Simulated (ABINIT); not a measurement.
Related calculations, starting from MgO (P6_3mc).

Symmetry: P6_3mc, No. 186, hexagonal system. Conventional cell: a = 3.308 Å, b = 3.308 Å, c = 4.983 Å, α = 90.00°, β = 90.00°, γ = 120.00°. Mg has 4 O at 1.97 to 1.99 Å nearest. O has 4 Mg at 1.97 to 1.99 Å nearest. Farther neighbours and most contacts between anions are not listed.

```cif
data_structure
_symmetry_space_group_name_H-M 'P 1'
_symmetry_Int_Tables_number 1
_cell_length_a 3.3078
_cell_length_b 3.3078
_cell_length_c 4.9829
_cell_angle_alpha 90.000
_cell_angle_beta 90.000
_cell_angle_gamma 120.000
_cell_volume 47.22
loop_
_atom_site_label
_atom_site_type_symbol
_atom_site_fract_x
_atom_site_fract_y
_atom_site_fract_z
_atom_site_occupancy
Mg1 Mg 0.33333 0.66667 0.00216 1
Mg2 Mg 0.66667 0.33333 0.50216 1
O3 O 0.33333 0.66667 0.40244 1
O4 O 0.66667 0.33333 0.90244 1
```

The cell and positions are those that the Materials Project relaxed with its own functionals (PBE, PBE+U or r2SCAN), kept fixed. This is not the form that MgO usually takes at ambient conditions.

One G0W0 run on LDA (3×3×4 mesh, 178 bands, screening to 179.6 eV, Godby-Needs plasmon pole) corrected all points of the mesh. The rows give the lowest empty level at some of them and its correction, each set counted from its own valence top. Program: ABINIT 10.8.3.

```
              k point  LDA level (eV)  correction (eV)
                    Γ           3.379            2.224
(0.000, 0.000, 0.500)           5.872            2.477
(0.333, 0.333, 0.000)           8.118            2.621
(0.333, 0.333, 0.500)           8.308            2.552
```

Question: Fit the values against the LDA level by a straight line and predict the withheld point, (0.333, 0.000, 0.250) (LDA level = 6.497). How good is the prediction?

Least squares: the means are x = 6.419 and y = 2.468 eV; Σ(x − x̄)(y − ȳ) = 1.156 and Σ(x − x̄)² = 16, so the slope is 0.07224.

correction: 2.005 +0.0722 x eV, with an r.m.s. residual of 0.041 eV. It predicts 2.474 eV; the run gave 2.500 eV, a miss of +0.026 eV, 7 % of the range of the series. The prediction is good.

A rigid shift has slope zero. Here the lowest empty band is stretched by 7.2 %, and over these points the correction spans 0.40 eV.

Limits: not at the basis limit; coarse k mesh.

Wall times in the study that this comes from, which may hold more runs than are used here (ABINIT, LDA, MgO, 4 atoms, cutoff 38 Ha), all on 4 MPI ranks of Arm Neoverse V1, shared host:

| run | k-mesh | bands | screening cutoff | frequencies | wall time |
| --- | --- | --- | --- | --- | --- |
| SCF | 6×6×4 | – | – | – | 19 s |
| states at fixed density | 3×3×4 | 186 | – | – | 1.8 min |
| screening | 3×3×4 | 178 | 6.6 Ha | plasmon pole | 63 s |
| G0W0 self-energy | 3×3×4 | 178 | 6.6 Ha | plasmon pole | 10 min |

Each time is that of one step. Some steps read the files of earlier runs, which need not all be listed here.

[Paths, hosts, dates, memory and timing lines, banners, echoed tables and standing remarks are left out of the program output.]

[Logs are printed without paths, hosts, clocks, repeated set-up lines and the standing remarks that a program may print on its own settings, such as how far it seeks lower states.]

[Runs of the session that timed out or met a known fault of the program may be left out.]

[Hosts, paths, dates, database ids (printed as entryN), source tags and the programs' standing remarks are cut or masked in the printed files.]

[G0W0 gaps are taken among the corrected bands and points alone; a level outside them can change the order at an edge.]

[Where the unnamed code stands beside ABINIT at settings called matched, ABINIT's density can come from a denser mesh and the files from another edition; pairs whose starting gaps differed by over 0.03 eV were left out, so agreement reads better than it is.]
